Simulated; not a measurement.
# From HSE06 to G0W0: BiOBr (P4/nmm), part 2 of 2

Aim: the quasiparticle gap of BiOBr (P4/nmm), starting from HSE06.

HSE06, then G0W0 on it, plane waves, PAW. Known limits of the many-body steps: finite bands, screening cutoff and k mesh; no spin-orbit coupling in G0W0.

So far. Step 2 (HSE06 levels on the mesh and at listed points): Over mesh and listed points the gap is 3.035 eV, from k = (0.000, 0.400, 0.500) to k = (0.000, 0.000, 0.500). The least direct gap found is 3.279 eV, at k = (0.000, 0.000, 0.500). On the 4×4×2 mesh alone the same run gives 3.192 eV, so that mesh misses an edge of HSE06: 3.192 − 3.035 = +0.157 eV.

The database entry behind the starting cell differs from later determinations by our own check (0.1 to 0.3 % short, probably kX units), so it need not match the best structure at ambient conditions.

In doubt: masses and optical values from hybrid runs of this build are listed as unsure (step 3), which bears on the screening that GW takes from such a start.

### Step 3. One-shot GW

G0W0 replaces the xc potential by a self-energy built once from the orbitals of the start. Levels are corrected in the window of bands that the input names, at points of the mesh.

This step: G0W0 on HSE06, plane waves, PAW.

Input file input.yaml:

```yaml
crystal:
  lattice:
    - [3.916, 0.0, 0.0]
    - [0.0, 3.916, 0.0]
    - [0.0, 0.0, 8.077]
  atoms:
    - { symbol: Bi, position: [0.0, 0.5, 0.154] }
    - { symbol: Bi, position: [0.5, 0.0, 0.846] }
    - { symbol: Br, position: [0.0, 0.5, 0.653] }
    - { symbol: Br, position: [0.5, 0.0, 0.347] }
    - { symbol: O, position: [0.0, 0.0, 0.0] }
    - { symbol: O, position: [0.5, 0.5, 0.0] }
kpoints:
  mp_grid: { grid: [4, 4, 2] }
hamiltonian:
  xc: hse06
scf:
  occupations: { method: fixed }
gw:
  n_empty_bands: 1111
  ecut_chi: 250.0
  qp_bands: [v2, c2]
  qp_kpoints: band_edges
  screening: { model: contour_deformation }
```

Started as:

```console
dft run input.yaml --threads 3 --pin off --max-ram 64512MiB --backend cuda --events-out ev --progress --plain --runs-dir out --devices 1 --max-vram 24GiB  # rebuilt from the run's record
```

Numbers of over 12 decimals in the logs are rounded to 6 here.

The program printed:

```text
GPUs: using 1 of 1 available (devices: 1).
[...]
GPU FFT provider: cuFFT
GPU libraries: cuBLAS 13.8.2, cuFFT 12.4.0, cuSOLVER 12.3.4
Crystal: 6 atoms, lattice volume = 123.861 Å³
Basis set: ecut = 420 eV, 2419 PW (Γ)
Bands: 34, of which v1, the nominal top of the filled ones, is band 28 counted from 1 (27 counted from 0)
Symmetry: 16 space group operations
[...]
k-points: 12 of 32
[...]
GPU buffer pool allocated for 39366 grid points (all kernels)
[...]
SCF iter   1: F=—  HF=-31495.987526 eV  |F-HF|=—  |Δ(HF+E_count)|=         —  Δρ=2.02e-3  dr2=9.27e-3  ethr=1.77e-3  ⟨swp⟩=6.0  Hψ=1762  notcnv=0
[...]
SCF iter   4: F=-31495.990225 eV  HF=-31495.990149 eV  |F-HF|=7.61e-5  |Δ(HF+E_count)|=   8.85e-5  Δρ=3.00e-4  dr2=5.04e-5  ethr=7.95e-8  ⟨swp⟩=3.1  Hψ=2132  notcnv=0
SCF 1 stopped early in 4 iterations: F = -31495.990225 eV  dr2 = 5.04e-5
[...]
GPU FFT provider: cuFFT
GPU libraries: cuBLAS 13.8.2, cuFFT 12.4.0, cuSOLVER 12.3.4
[...]
GPU buffer pool allocated for 39366 grid points (all kernels)
[...]
Frozen-core exchange: fock
SCF iter   1: F=—  HF=-31506.449118 eV  |F-HF|=—  |Δ(HF+E_count)|=         —  Δρ=7.32e-3  dr2=7.33e-2  ethr=9.00e-7  ⟨swp⟩=7.5  Hψ=2393  notcnv=0
[...]
SCF iter   7: F=-31506.443708 eV  HF=-31506.443708 eV  |F-HF|=3.83e-7  |Δ(HF+E_count)|=   5.11e-5  Δρ=5.33e-5  dr2=6.15e-6  ethr=1.52e-7  ⟨swp⟩=4.0  Hψ=1106  notcnv=0
SCF 2 stopped early in 7 iterations: F = -31506.443708 eV  dr2 = 6.15e-6
hybrid outer 1: dexx = +2.161e-2 eV, tail = 7.44e-5 eV
GPU FFT provider: cuFFT
GPU libraries: cuBLAS 13.8.2, cuFFT 12.4.0, cuSOLVER 12.3.4
GPU buffer pool allocated for 39366 grid points (all kernels)
[...]
Frozen-core exchange: fock
SCF iter   1: F=—  HF=-31506.443570 eV  |F-HF|=—  |Δ(HF+E_count)|=         —  Δρ=1.02e-4  dr2=2.02e-5  ethr=6.64e-7  ⟨swp⟩=2.0  Hψ=900  notcnv=0
[...]
SCF iter   4: F=-31506.443570 eV  HF=-31506.443570 eV  |F-HF|=4.39e-9  |Δ(HF+E_count)|=   8.99e-9  Δρ=2.19e-6  dr2=1.24e-8  ethr=1.54e-10  ⟨swp⟩=3.0  Hψ=957  notcnv=0
SCF 3 converged in 4 iterations: F = -31506.443570 eV  dr2 = 1.24e-8
[...]
NSCF: frozen V_eff on 12 k-points
Exchange-term sweep: 0 of 12 (spin, k) points
Exchange-term sweep: 1 of 12 (spin, k) points
Exchange-term sweep: 2 of 12 (spin, k) points
Exchange-term sweep: 3 of 12 (spin, k) points
Exchange-term sweep: 4 of 12 (spin, k) points
Exchange-term sweep: 5 of 12 (spin, k) points
Exchange-term sweep: 6 of 12 (spin, k) points
Exchange-term sweep: 7 of 12 (spin, k) points
Exchange-term sweep: 8 of 12 (spin, k) points
Exchange-term sweep: 9 of 12 (spin, k) points
Exchange-term sweep: 10 of 12 (spin, k) points
Exchange-term sweep: 11 of 12 (spin, k) points
Exchange-term sweep: 12 of 12 (spin, k) points
G₀W₀ screening: q 1/12
[... further progress lines ...]
[...]
Free energy (F): -31506.443570 eV
Frozen-core exchange: fock
[...]
Internal energy: -31506.443570 eV  (E = F + TS)
E sigma→0 (E₀):  -31506.443570 eV
Fermi energy:    6.821188 eV
[...]
--- Band table (eV; the first three rows and the last of 12) ---
  k-point 0: bands = [... 24 lower, 5.7195, 6.0300, 6.0300, 6.2279, 10.2529, 11.1762]
  k-point 1: bands = [... 24 lower, 5.7619, 6.3399, 6.3399, 6.7341, 10.0128, 10.4434]
  k-point 2: bands = [... 24 lower, 6.1908, 6.3717, 6.4501, 6.7628, 11.8940, 12.1822]
  k-point 11: bands = [... 24 lower, 5.5089, 5.5089, 5.6300, 5.6300, 11.9430, 11.9430]
  guard bands above this table: 4 of the run's 34 bands. The solve was not asked for them (output.publish_guard_bands: true or output.eigenvalues: true publishes all)
--- G₀W₀: contour deformation, 7 samples at zero and on the imaginary axis and 1 off it, 32 q-points, 1111 empty bands' worth ---
  eigenvalues of the whole cell's RPA ε∞ on this k-mesh (on a slab, of 1 + 4πα/V) = 4.2867, 5.5432, 5.5432; static W/v taken at q = 0 is 0.194881
  bands read: the sum over 1139 bands ends inside a degenerate multiplet in 6 slots, whose members it reads at an even weight; the widest, k=4: bands 1139 to 1140 (counted from 1) at 1/2 each
  gw.qp_kpoints: band_edges: 10 of 12 stored k-points solved, in 1 pass; an edge of the gap read off the rows below is read off those points alone
    valence top: of the k-points left out ik 8 came nearest to being solved in a further pass, in band 28 (counted from 1, as in the quasiparticle table): it holds the edge there only if its correction is more favourable than any solved in that band by at least 0.971 eV; those differ by 0.153 eV
    conduction bottom: of the k-points left out ik 8 came nearest to being solved in a further pass, in band 30 (counted from 1, as in the quasiparticle table): it holds the edge there only if its correction is more favourable than any solved in that band by at least 1.903 eV; those differ by 0.117 eV
    ik  band        ε_KS         Σx   Σc(E_QP)       V_xc       Z   E_QP_lin       E_QP  E_QP is
     0    27      6.0300   -19.5081     2.1798   -16.7512  0.7821     5.4483     5.4529  root
     0    28      6.2279   -19.0592     1.7348   -16.6619  0.7907     5.5597     5.5654  root
     0    29     10.2529   -10.0172    -3.7765   -13.8563  0.8291    10.3156    10.3156  root
     0    30     11.1762   -10.1217    -3.7792   -13.9316  0.8242    11.2068    11.2068  root
     1    27      6.3399   -19.9771     2.1759   -17.2144  0.7835     5.7486     5.7531  root
     1    28      6.7341   -19.9203     1.7859   -17.4588  0.7916     6.0530     6.0585  root
     1    29     10.0128    -9.3088    -3.6271   -12.9744  0.8312    10.0513    10.0513  root
     1    30     10.4434    -9.0895    -3.8625   -12.9697  0.8337    10.4612    10.4612  root
     2    27      6.4501   -20.8453     2.3900   -17.9548  0.7800     5.9464     5.9496  root
     2    28      6.7628   -20.4920     1.8310   -18.0686  0.7898     6.1664     6.1705  root
     2    29     11.8940   -10.8703    -3.8407   -14.8473  0.8141    12.0305    12.0303  root
     2    30     12.1822   -10.1772    -4.0337   -14.2789  0.8171    12.2502    12.2501  root
     3    27      6.3958   -19.9257     2.1553   -17.1693  0.7841     5.7901     5.7948  root
     3    28      6.7198   -20.9360     1.7558   -18.6459  0.7898     6.1825     6.1855  root
     3    29     11.6225   -10.7832    -3.7543   -14.6483  0.8154    11.7333    11.7332  root
     3    30     11.9604   -10.4213    -3.9156   -14.4244  0.8174    12.0480    12.0479  root
     4    27      6.7962   -21.1603     1.8143   -18.8184  0.7892     6.2656     6.2686  root
     4    28      6.7962   -21.1603     1.8143   -18.8184  0.7892     6.2656     6.2686  root
     4    29     12.3032   -10.7810    -3.8039   -14.7198  0.8145    12.4383    12.4381  root
     4    30     12.3032   -10.7810    -3.8039   -14.7198  0.8145    12.4383    12.4381  root
     5    27      6.8212   -21.0818     1.8673   -18.6920  0.7886     6.2957     6.2987  root
     5    28      6.8212   -21.0818     1.8673   -18.6920  0.7886     6.2957     6.2987  root
     5    29     12.1155   -10.4027    -3.7823   -14.3015  0.8181    12.2321    12.2320  root
     5    30     12.1155   -10.4027    -3.7823   -14.3015  0.8181    12.2321    12.2320  root
     6    27      6.4736   -20.5293     1.9719   -17.9869  0.7866     5.8994     5.9033  root
     6    28      6.5414   -20.1945     1.8465   -17.7605  0.7893     5.9499     5.9539  root
     6    29     11.3768   -10.6644    -3.8280   -14.5798  0.8236    11.4643    11.4643  root
     6    30     12.5194   -10.2621    -4.0755   -14.4414  0.8134    12.6234    12.6232  root
     7    27      6.5558   -20.3324     1.8513   -17.8789  0.7893     5.9493     5.9536  root
     7    28      6.6121   -20.6531     1.9421   -18.1505  0.7872     6.0479     6.0515  root
     7    29     10.9997   -10.1505    -3.7199   -13.9414  0.8265    11.0708    11.0708  root
     7    30     12.3776   -10.0177    -4.0725   -14.1785  0.8161    12.4660    12.4659  root
     9    27      6.3329   -20.0422     2.1145   -17.3535  0.7848     5.7546     5.7588  root
     9    28      6.3329   -20.0422     2.1145   -17.3535  0.7848     5.7546     5.7588  root
     9    29     11.5423   -10.8846    -3.6821   -14.6821  0.8192    11.6578    11.6577  root
     9    30     11.5423   -10.8846    -3.6821   -14.6821  0.8192    11.6578    11.6577  root
    10    27      5.9912   -19.9366     2.3083   -17.0327  0.7798     5.3907     5.3956  root
    10    28      5.9912   -19.9366     2.3083   -17.0327  0.7798     5.3907     5.3956  root
    10    29     11.2365    -9.9808    -3.7119   -13.7701  0.8261    11.3140    11.3139  root
    10    30     11.2365    -9.9808    -3.7119   -13.7701  0.8261    11.3140    11.3139  root
```

Elapsed: 2.8 min, on 1 × NVIDIA H100 80GB HBM3 (shared by 3 runs) with 3 threads of AMD EPYC 7R13 (Zen 3), shared host; peak memory 4.2 GiB; 4.2 min of CPU time.

Numbers from this step:

```yaml
bands_summed: 1139
rpa_eps_infinity_on_this_mesh_eigenvalues: 4.287, 5.543, 5.543
plane_waves_in_the_screening_matrix: 1109
q_points_in_the_mesh: 32
g0w0_gap_over_the_corrected_points: 3.753 eV
k_of_the_valence_top: 0, -0.5, -0.5
k_of_the_conduction_bottom: 0, 0, -0.5
starting_gap_on_the_mesh: 3.192 eV
z_at_the_valence_top: 0.7886
z_at_the_conduction_bottom: 0.8312
least_direct_g0w0_gap_over_the_corrected_points: 3.993 eV
```

Over 10 of 12 irreducible mesh points the G0W0 gap is 3.753 eV, from k = (0.000, -0.500, -0.500) to k = (0.000, 0.000, -0.500). The HSE06 gap of this run on the mesh is 3.192 eV. The two states that bound the G0W0 gap lie that far apart at the start, so the correction of the gap is 3.753 − 3.192 = +0.561 eV.

Labels follow the order of the start: v1 is the top filled band, c1 the lowest empty one; levels that stay degenerate share a row, the window can cut a multiplet, doubted levels are not marked in this list, bands outside the window were not corrected, and the list may be a part of the corrected levels. Levels before and after the correction, in eV, zero at the valence-band top of each column:

```tsv
	conduction bottom	valence top
HSE06	3.19	0.00
G0W0	3.75	0.00
```

```tsv
	level	occupation	energy (eV)
HSE06	(0 0 -0.5) v2	2	-0.481
HSE06	(0 0 -0.5) v1	2	-0.087
HSE06	(0 0 -0.5) c1	0	3.192
HSE06	(0 0 -0.5) c2	0	3.622
HSE06	(0 -0.5 -0.5) v2-v1	2	0.000
HSE06	(0 -0.5 -0.5) c1-c2	0	5.294
G0W0	(0 0 -0.5) v2	2	-0.546
G0W0	(0 0 -0.5) v1	2	-0.240
G0W0	(0 0 -0.5) c1	0	3.753
G0W0	(0 0 -0.5) c2	0	4.162
G0W0	(0 -0.5 -0.5) v2-v1	2	0.000
G0W0	(0 -0.5 -0.5) c1-c2	0	5.933
```

The parts of the quasiparticle energy for the two states that bound the G0W0 gap, in eV on the run's own scale (QP = start + Σx + Σc − Vxc, with Σc at the quasiparticle energy):

```tsv
edge	k	band	start	Σx	Σc	Vxc	Z	QP
valence top	(0.000, -0.500, -0.500)	27	6.821	−21.082	1.867	−18.692	0.789	6.299
conduction bottom	(0.000, 0.000, -0.500)	29	10.013	−9.309	−3.627	−12.974	0.831	10.051
```

For a hybrid start, Vxc holds its share of exact exchange.

### Step 4. The runs together

Each gap is the least one over the points named; times are wall times on shared hosts, not benchmarks. A G0W0 time includes the run's own self-consistent start. Runs with listed points see these and the mesh alone, so an edge that moves elsewhere is missed. Symmetry makes (0.000, 0.000, 0.500) and (0.000, 0.000, -0.500) one point.

```tsv
level	mesh	files, cutoff	bands summed, screening	points	gap (eV)	valence top	conduction bottom	least direct gap (eV)	time
HSE06	4×4×2	soft_2 PAW, 420 eV	-	mesh and listed points	3.035	(0.000, 0.400, 0.500)	(0.000, 0.000, 0.500)	3.279	9.5 s
G0W0@HSE06	4×4×2	soft_2 PAW, 420 eV	1139, 250 eV	10 of 12 irreducible mesh points	3.753	(0.000, -0.500, -0.500)	(0.000, 0.000, -0.500)	3.993	2.8 min
```

### Step 5. What came out

| Item | Value |
| --- | --- |
| HSE06 gap over mesh and listed points | 3.035 eV, from k = (0.000, 0.400, 0.500) to k = (0.000, 0.000, 0.500) |
| G0W0@HSE06 gap over 10 of 12 irreducible mesh points | 3.753 eV, from k = (0.000, -0.500, -0.500) to k = (0.000, 0.000, -0.500) |
| GW settings | 4×4×2 mesh, 1111 empty bands, screening to 250 eV |
| known limits | finite bands, screening cutoff and k mesh; no spin-orbit coupling in G0W0 |

**Reading.** Over 10 of 12 irreducible mesh points the G0W0 gap is 3.753 eV, from k = (0.000, -0.500, -0.500) to k = (0.000, 0.000, -0.500). The HSE06 gap of this run on the mesh is 3.192 eV. The two states that bound the G0W0 gap lie that far apart at the start, so the correction of the gap is 3.753 − 3.192 = +0.561 eV. The valence state moves by 6.299 − 6.821 = −0.522 eV and the conduction state by 10.051 − 10.013 = +0.038 eV, on the run's own scale; how far single levels stand from their limit in bands is not shown. Over mesh and listed points, HSE06 puts the valence top at k = (0.000, 0.400, 0.500), where no G0W0 correction was computed. The G0W0 gap over the whole zone is therefore not known from this run; at its settings it can only be equal to or under the 3.753 eV found, and no correction is carried over from another point. For the start itself the gap is 3.035 eV over mesh and listed points and 3.192 eV on the mesh of the G0W0 run. No second run with other bands and screening cutoff is shown, so the distance to the basis limit is not known. On another start, G0W0@LDA runs of this series (4×4×2 mesh, soft_2 PAW; not shown as steps) give 3.028 eV with 210 bands and 75 eV, 3.197 eV with 544 bands and 150 eV and 3.285 eV with 1139 bands and 250 eV. G0W0 on other starts in this series, not shown as steps and not all at these settings: 3.285 eV on LDA (4×4×2, soft_2 PAW, 1139 bands, 250 eV) and 3.492 eV on r2SCAN (4×4×2, soft_2 PAW, 1139 bands, 250 eV). Two runs of this series at another level, not shown as steps, test spin-orbit coupling. LDA+SOC against LDA: 1.698 − 2.039 = −0.341 eV, with the same mesh, set of files (read in its fully relativistic form for the spin-orbit run) and cutoff, and both edges at the same k points. The spin-orbit run sees mesh and listed points alone, so its gap is an upper bound: the coupling can move an edge off these points, and the change over the zone, its sign included where it is small, is not known. What spin-orbit coupling does to the G0W0 levels was not computed, so no sum with the G0W0 gap is formed. The G0W0 runs are scalar-relativistic. No pair of G0W0 runs that differ in the mesh alone is shown (4×4×2 is a supercell whose nearest images lie 16 Å apart), so the error from the mesh is not known here. G0W0 is shown with one set of atomic data (soft_2 PAW), so the error from the files is not known here.

[Paths, hosts, dates, memory and timing lines, banners, echoed tables and standing remarks are left out of the program output.]

[Logs are printed without paths, hosts, clocks, repeated set-up lines and the standing remarks that a program may print on its own settings, such as how far it seeks lower states.]

[Runs of the session that timed out or met a known fault of the program may be left out.]

[Cells called generated may have been cut or substituted from an entry of the Crystallography Open Database or the Materials Project.]

[Hosts, paths, dates, database ids (printed as entryN), source tags and the programs' standing remarks are cut or masked in the printed files.]

[Where an RPA ε∞ is given, it is that of the G0W0 mesh and is not shown converged in it. Names of k-points follow the symmetry that the program found, which can be lower than the space group named. Band edges on a path are those of the sampled points; other points can move an edge, and change direct to indirect where valleys lie close.]

[Hybrid gaps are those of their k-mesh and are not shown converged in it.]
